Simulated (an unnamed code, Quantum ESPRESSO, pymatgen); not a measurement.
# LiTaO3: a ladder of relaxations against experiment, part 2 of 2

A determination of LiTaO3 (doi:10.1107/S010876819600777X, 1997; from the Crystallography Open Database) has the symmetry R3c by its coordinates and, in the standard setting, a = 5.1540 Å, c = 13.7830 Å, at 293 K. Of 1 other database entry left by a screen for date, conditions and known doubts (one for each paper, copies merged, outliers from papers on other subjects dropped), 1 agrees within 0.3 % on the edges; its volume differs by less than 0.1 %. The calculations give a static lattice, without the thermal and zero-point expansion that the measured cell holds, so a cell somewhat smaller than measured can be the better one. How near does each level of theory come, and at what cost?

Plane-wave DFT relaxations.

So far, conv a (Å): step 2 (PBE, the base run) 5.19; step 3 (LDA) 5.07.

### 4. PBEsol

Level of this step: DFT, PBEsol, plane waves, PAW files of the set soft_1, scalar-relativistic, no spin, cell and ions relaxed at zero pressure, no thermal or zero-point expansion; PAW set soft_1 (unnamed code).

PBEsol was built with lattice constants of solids in mind.

Contents of input.yaml:

```yaml
crystal:
  lattice:
    - [2.577, 1.4878316437, 4.5943333333]
    - [-2.577, 1.4878316437, 4.5943333333]
    - [0.0, -2.9756632874, 4.5943333333]
  atoms:
    - { symbol: Li, position: [0.2808, 0.2808, 0.2808] }
    - { symbol: Li, position: [0.7808, 0.7808, 0.7808] }
    - { symbol: Ta, position: [0.0009, 0.0009, 0.0009] }
    - { symbol: Ta, position: [0.5009, 0.5009, 0.5009] }
    - { symbol: O, position: [0.11927, 0.3637, 0.72643] }
    - { symbol: O, position: [0.72643, 0.11927, 0.3637] }
    - { symbol: O, position: [0.3637, 0.72643, 0.11927] }
    - { symbol: O, position: [0.22643, 0.8637, 0.61927] }
    - { symbol: O, position: [0.8637, 0.61927, 0.22643] }
    - { symbol: O, position: [0.61927, 0.22643, 0.8637] }
kpoints:
  mp_grid: { grid: [6, 6, 6] }
scf:
  occupations: { method: fermi_dirac, width: 0.05 }
hamiltonian:
  xc: pbesol
  pseudopotentials: { kind: paw, paw: { folder: soft_1 }, xc_functional: pbe }
relax:
  f_tol: 0.01
  max_steps: 60
  cell: { stress_tol: 0.02 }
output:
  forces: true
  stress: true
```

On the command line:

```bash
$ dft run input.yaml --threads 8 --pin off --max-ram 16384MiB --backend cpu --events-out ev --progress --plain --runs-dir out
```

Numbers of over 12 decimals in the logs are rounded to 6 here.

Log:

```text
[...]
Crystal: 10 atoms, lattice volume = 105.692 Å³
Basis set: ecut = 420 eV, 2079 PW (Γ), exchange–correlation on 80×80×80 points (8 copies of the dense FFT grid, shifted against one another)
Bands: 44, of which v1, the nominal top of the filled ones, is band 34 counted from 1 (33 counted from 0)
Symmetry: 6 space group operations
[...]
k-points: 32 of 216 (time reversal used)
[...]
- { symbol: Ta, position: [-0.000385139, -0.000385139, -0.000385139] }
    - { symbol: Ta, position: [0.499615, 0.499615, 0.499615] }
    - { symbol: O, position: [0.117829, 0.365122, 0.725742] }
    - { symbol: O, position: [0.725742, 0.117829, 0.365122] }
    - { symbol: O, position: [0.365122, 0.725742, 0.117829] }
    - { symbol: O, position: [0.225742, 0.865122, 0.617829] }
    - { symbol: O, position: [0.865122, 0.617829, 0.225742] }
    - { symbol: O, position: [0.617829, 0.225742, 0.865122] }
[key lines of the parts left out:]
SCF converged after 4 iterations
Free energy (F): -23398.253500 eV
Fermi energy:    9.501439 eV
P = ⅓ Tr σ = 0.0053 GPa (0.053 kbar)
```

It took 18 s on 8 threads of Arm Neoverse V1, shared host; peak memory 0.55 GiB.

Conventional cell: a = 5.1389 Å (-0.29 %), c = 13.7644 Å (-0.13 %); volume 10.493 Å³ an atom.

PBEsol: volume error -0.7 %, against +2.4 % for PBE; the edges move by 1.08 % at most.

### 5. RPBE

RPBE strengthens the exchange enhancement, which loosens bonds further than PBE does.

input.yaml, as its differences from that of step 4:

```diff
@@ -21,4 +21,4 @@
 hamiltonian:
-  xc: pbesol
-  pseudopotentials: { kind: paw, paw: { folder: soft_1 }, xc_functional: pbe }
+  xc: rpbe
+  pseudopotentials: { kind: paw, paw: { folder: soft_1 } }
 relax:
```

Log:

```text
[...]
Crystal: 10 atoms, lattice volume = 105.692 Å³
Basis set: ecut = 420 eV, 2079 PW (Γ), exchange–correlation on 80×80×80 points (8 copies of the dense FFT grid, shifted against one another)
Bands: 44, of which v1, the nominal top of the filled ones, is band 34 counted from 1 (33 counted from 0)
Symmetry: 6 space group operations
[...]
- { symbol: Ta, position: [0.000947951, 0.000947951, 0.000947951] }
    - { symbol: Ta, position: [0.500948, 0.500948, 0.500948] }
    - { symbol: O, position: [0.122753, 0.356927, 0.727638] }
    - { symbol: O, position: [0.727638, 0.122753, 0.356927] }
    - { symbol: O, position: [0.356927, 0.727638, 0.122753] }
    - { symbol: O, position: [0.227638, 0.856927, 0.622753] }
    - { symbol: O, position: [0.856927, 0.622753, 0.227638] }
    - { symbol: O, position: [0.622753, 0.227638, 0.856927] }
[key lines of the parts left out:]
SCF converged after 5 iterations
Free energy (F): -23729.863192 eV
Fermi energy:    9.038336 eV
P = ⅓ Tr σ = 0.0020 GPa (0.020 kbar)
```

It took 27 s on 8 threads; peak memory 0.56 GiB.

Conventional cell: a = 5.2475 Å (+1.81 %), c = 14.0341 Å (+1.82 %); volume 11.156 Å³ an atom.

RPBE: volume error +5.5 %, against +2.4 % for PBE; the edges move by 1.09 % at most.

### 6. PBE, fixed cell

Holding the measured cell shows how hard the functional pushes on it, and relaxing the atoms shows whether the given positions are at rest.

input.yaml, as its differences from that of step 5:

```diff
@@ -21,3 +21,3 @@
 hamiltonian:
-  xc: rpbe
+  xc: pbe
   pseudopotentials: { kind: paw, paw: { folder: soft_1 } }
@@ -26,3 +26,2 @@
   max_steps: 60
-  cell: { stress_tol: 0.02 }
 output:
```

Log:

```text
[...]
- { symbol: Ta, position: [0.500076, 0.500076, 0.500076] }
    - { symbol: O, position: [0.115134, 0.367590, 0.725983] }
    - { symbol: O, position: [0.725983, 0.115134, 0.367590] }
    - { symbol: O, position: [0.367590, 0.725983, 0.115134] }
    - { symbol: O, position: [0.225983, 0.867590, 0.615134] }
    - { symbol: O, position: [0.867590, 0.615134, 0.225983] }
    - { symbol: O, position: [0.615134, 0.225983, 0.867590] }
[key lines of the parts left out:]
SCF converged after 4 iterations
Free energy (F): -23692.808288 eV
Fermi energy:    9.566234 eV
P = ⅓ Tr σ = 3.1197 GPa (31.197 kbar)
```

It took 8.6 s on 8 threads; peak memory 0.55 GiB.

Fixed cell: the pressure is +3.1 GPa, so this level wants a larger cell; atoms move by 0.021 Å at most.

### 7. PBE-D3(BJ)

Semilocal functionals miss long-range dispersion, so an attractive term is added, which should shrink the cell.

input.yaml, as its differences from that of step 6:

```diff
@@ -23,2 +23,3 @@
   pseudopotentials: { kind: paw, paw: { folder: soft_1 } }
+  dispersion: d3bj
 relax:
@@ -26,2 +27,3 @@
   max_steps: 60
+  cell: { stress_tol: 0.02 }
 output:
```

Log:

```text
[...]
Crystal: 10 atoms, lattice volume = 105.692 Å³
Basis set: ecut = 420 eV, 2079 PW (Γ), exchange–correlation on 80×80×80 points (8 copies of the dense FFT grid, shifted against one another)
Bands: 44, of which v1, the nominal top of the filled ones, is band 34 counted from 1 (33 counted from 0)
Symmetry: 6 space group operations
[...]
- { symbol: Ta, position: [0.500053, 0.500053, 0.500053] }
    - { symbol: O, position: [0.114034, 0.368578, 0.725852] }
    - { symbol: O, position: [0.725852, 0.114034, 0.368578] }
    - { symbol: O, position: [0.368578, 0.725852, 0.114034] }
    - { symbol: O, position: [0.225852, 0.868578, 0.614034] }
    - { symbol: O, position: [0.868578, 0.614034, 0.225852] }
    - { symbol: O, position: [0.614034, 0.225852, 0.868578] }
[key lines of the parts left out:]
SCF converged after 5 iterations
Free energy (F): -23695.019643 eV
Fermi energy:    9.605814 eV
P = ⅓ Tr σ = -0.0139 GPa (-0.139 kbar)
```

Wall time 14 s (8 threads); peak memory 0.55 GiB; 1.7 min of CPU time.

Conventional cell: a = 5.1391 Å (-0.29 %), c = 13.8225 Å (+0.29 %); volume 10.538 Å³ an atom.

PBE-D3(BJ): volume error -0.3 %, against +2.4 % for PBE; the edges move by 1.00 % at most.

### 8. PBE-D4

Semilocal functionals miss long-range dispersion, so an attractive term is added, which should shrink the cell. D4 scales its coefficients with the atomic charges, which D3 doesn't.

input.yaml, as its differences from that of step 7:

```diff
@@ -23,3 +23,3 @@
   pseudopotentials: { kind: paw, paw: { folder: soft_1 } }
-  dispersion: d3bj
+  dispersion: d4
 relax:
```

Log:

```text
[...]
Crystal: 10 atoms, lattice volume = 105.692 Å³
Basis set: ecut = 420 eV, 2079 PW (Γ), exchange–correlation on 80×80×80 points (8 copies of the dense FFT grid, shifted against one another)
Bands: 44, of which v1, the nominal top of the filled ones, is band 34 counted from 1 (33 counted from 0)
Symmetry: 6 space group operations
[...]
- { symbol: Ta, position: [0.000128639, 0.000128639, 0.000128639] }
    - { symbol: Ta, position: [0.500129, 0.500129, 0.500129] }
    - { symbol: O, position: [0.115621, 0.366925, 0.726847] }
    - { symbol: O, position: [0.726847, 0.115621, 0.366925] }
    - { symbol: O, position: [0.366925, 0.726847, 0.115621] }
    - { symbol: O, position: [0.226847, 0.866925, 0.615621] }
    - { symbol: O, position: [0.866925, 0.615621, 0.226847] }
    - { symbol: O, position: [0.615621, 0.226847, 0.866925] }
[key lines of the parts left out:]
SCF converged after 5 iterations
Free energy (F): -23694.294101 eV
Fermi energy:    9.494023 eV
P = ⅓ Tr σ = 0.0001 GPa (0.001 kbar)
```

Wall time 19 s (8 threads); peak memory 0.55 GiB; 2.3 min of CPU time.

Conventional cell: a = 5.1543 Å (+0.01 %), c = 13.8498 Å (+0.48 %); volume 10.622 Å³ an atom.

PBE-D4: volume error +0.5 %, against +2.4 % for PBE; the edges move by 0.70 % at most.

### 9. PBE-D3(BJ) (QE, GBRV)

Another program, Quantum ESPRESSO, with other potentials tests how much of the PBE-D3(BJ) result belongs to the implementation.

Contents of pw.in:

```
&control
  calculation = 'vc-relax'
  pseudo_dir = './'
  outdir = './tmp'
  disk_io = 'none'
  tstress = .true.
  tprnfor = .true.
  forc_conv_thr = 3.89e-04
  etot_conv_thr = 1.0e-4
  nstep = 60
/
&system
  ibrav = 0
  nat = 10
  ntyp = 3
  ecutwfc = 40
  ecutrho = 240
  occupations = 'smearing'
  smearing = 'fd'
  degauss = 0.00367
  vdw_corr = 'dft-d3'
  dftd3_version = 4
  dftd3_threebody = .false.
/
&electrons
  conv_thr = 5.0e-08
  mixing_beta = 0.4
  electron_maxstep = 120
/
&ions
/
&cell
  press_conv_thr = 0.15
/
ATOMIC_SPECIES
  Li 6.940 li_pbe_v1.4.uspp.F.UPF
  Ta 180.948 ta_pbe_v1.uspp.F.UPF
  O 15.999 o_pbe_v1.2.uspp.F.UPF
CELL_PARAMETERS angstrom
  2.57700000 1.48783164 4.59433333
  -2.57700000 1.48783164 4.59433333
  0.00000000 -2.97566329 4.59433333
ATOMIC_POSITIONS crystal
  Li 0.28080000 0.28080000 0.28080000
  Li 0.78080000 0.78080000 0.78080000
  Ta 0.00090000 0.00090000 0.00090000
  Ta 0.50090000 0.50090000 0.50090000
  O 0.11927000 0.36370000 0.72643000
  O 0.72643000 0.11927000 0.36370000
  O 0.36370000 0.72643000 0.11927000
  O 0.22643000 0.86370000 0.61927000
  O 0.86370000 0.61927000 0.22643000
  O 0.61927000 0.22643000 0.86370000
K_POINTS automatic
  6 6 6 0 0 0
```

On the command line:

```bash
$ OMP_NUM_THREADS=1 mpirun -n 8 pw.x -nk 8 -in pw.in > pw.x.log
```

Log:

```text
Program PWSCF v.7.5 starts

     This program is part of the open-source Quantum ESPRESSO suite
     for quantum simulation of materials; please cite
         "P. Giannozzi et al., J. Phys.:Condens. Matter 21 395502 (2009);
         "P. Giannozzi et al., J. Phys.:Condens. Matter 29 465901 (2017);
         "P. Giannozzi et al., J. Chem. Phys. 152 154105 (2020);
          URL
     in publications or presentations arising from this work. More details at

[...]
JOB DONE.
=------------------------------------------------------------------------------=
Note: The following floating-point exceptions are signalling: IEEE_UNDERFLOW_FLAG
Note: The following floating-point exceptions are signalling: IEEE_UNDERFLOW_FLAG
Note: The following floating-point exceptions are signalling: IEEE_UNDERFLOW_FLAG
[...]
Note: The following floating-point exceptions are signalling: IEEE_UNDERFLOW_FLAG
Note: The following floating-point exceptions are signalling: IEEE_UNDERFLOW_FLAG
[key lines of the parts left out:]
!    total energy              =    -507.77989384 Ry
the Fermi energy is    10.2135 ev
convergence has been achieved in  12 iterations
```

Conventional cell: a = 5.1345 Å (-0.38 %), c = 13.8159 Å (+0.24 %); volume 10.514 Å³ an atom.

PBE-D3(BJ) (QE, GBRV): volume error -0.5 %, against -0.3 % for PBE-D3(BJ); the edges move by 0.09 % at most.

### 10. All runs together

```tsv
run	Δa (%)	Δc (%)	c/a	ΔV (%)	largest atom shift from the start (Å)	wall time
PBE	+0.72	+0.95	2.6805	+2.4	0.021	22 s
LDA	-1.58	-0.93	2.6918	-4.0	0.036	20 s
PBEsol	-0.29	-0.13	2.6785	-0.7	0.027	18 s
RPBE	+1.81	+1.82	2.6744	+5.5	0.030	27 s
PBE-D3(BJ)	-0.29	+0.29	2.6897	-0.3	0.026	14 s
PBE-D4	+0.01	+0.48	2.6870	+0.5	0.018	19 s
PBE-D3(BJ) (QE, GBRV)	-0.38	+0.24	2.6908	-0.5	0.033	–
```

The measured c/a is 2.6742. Shifts are changes of fractional coordinates times the final cell. The unnamed code times are on 8 threads of Arm Neoverse V1, shared host.

### 11. Summary of results

| Property | Result |
| --- | --- |
| measured volume | 10.569 Å³ an atom |
| range over the levels shown, base settings | -4.0 to +5.5 % |
| a, PBE-D3(BJ) | 5.1391 Å (measured 5.1540 Å) |
| c, PBE-D3(BJ) | 13.8225 Å (measured 13.7830 Å) |

**Reading.** Among the levels shown here at base settings, second runs of a level in another program or with other potentials apart, nearest the measured volume is PBE-D3(BJ) (-0.3 %) and furthest RPBE (+5.5 %). Thermal and zero-point motion add to the measured volume, from a few tenths of a percent in stiff or open networks to a few percent in soft salts, soft metals and crystals of the lightest elements, and a static lattice lacks it, so the fair target lies somewhat below the measured value, by an amount that wasn't calculated. The order among levels that lie close together is therefore not settled, and convergence was looked at for the base level at most. LDA and PBE bracket the measured volume, as they mostly do. Dispersion changes the volume by -2.7 points in PBE-D3(BJ) and -1.9 points in PBE-D4. PBE-D3(BJ) (QE, GBRV) lands -0.2 points from the PBE-D3(BJ) run in the unnamed code; its own cutoff and mesh weren't tested. No run shown here has spin-orbit coupling, which can matter for elements this heavy. Among the unnamed-code levels shown, wall times run from 14 s (PBE-D3(BJ)) to 27 s (RPBE); they depend on the number of relaxation steps and on a shared host as well as on the functional. The series held 14 more runs that this account leaves out, of which 6 used unsound settings on purpose. Their results may lie outside the ranges given here.

[Logs are printed without paths, hosts, clocks, repeated set-up lines and the standing remarks that a program may print on its own settings, such as how far it seeks lower states.]

[Hosts, paths, dates, database ids (printed as entryN), source tags and the programs' standing remarks are cut or masked in the printed files.]

[Quantum ESPRESSO's closing line is left out.]
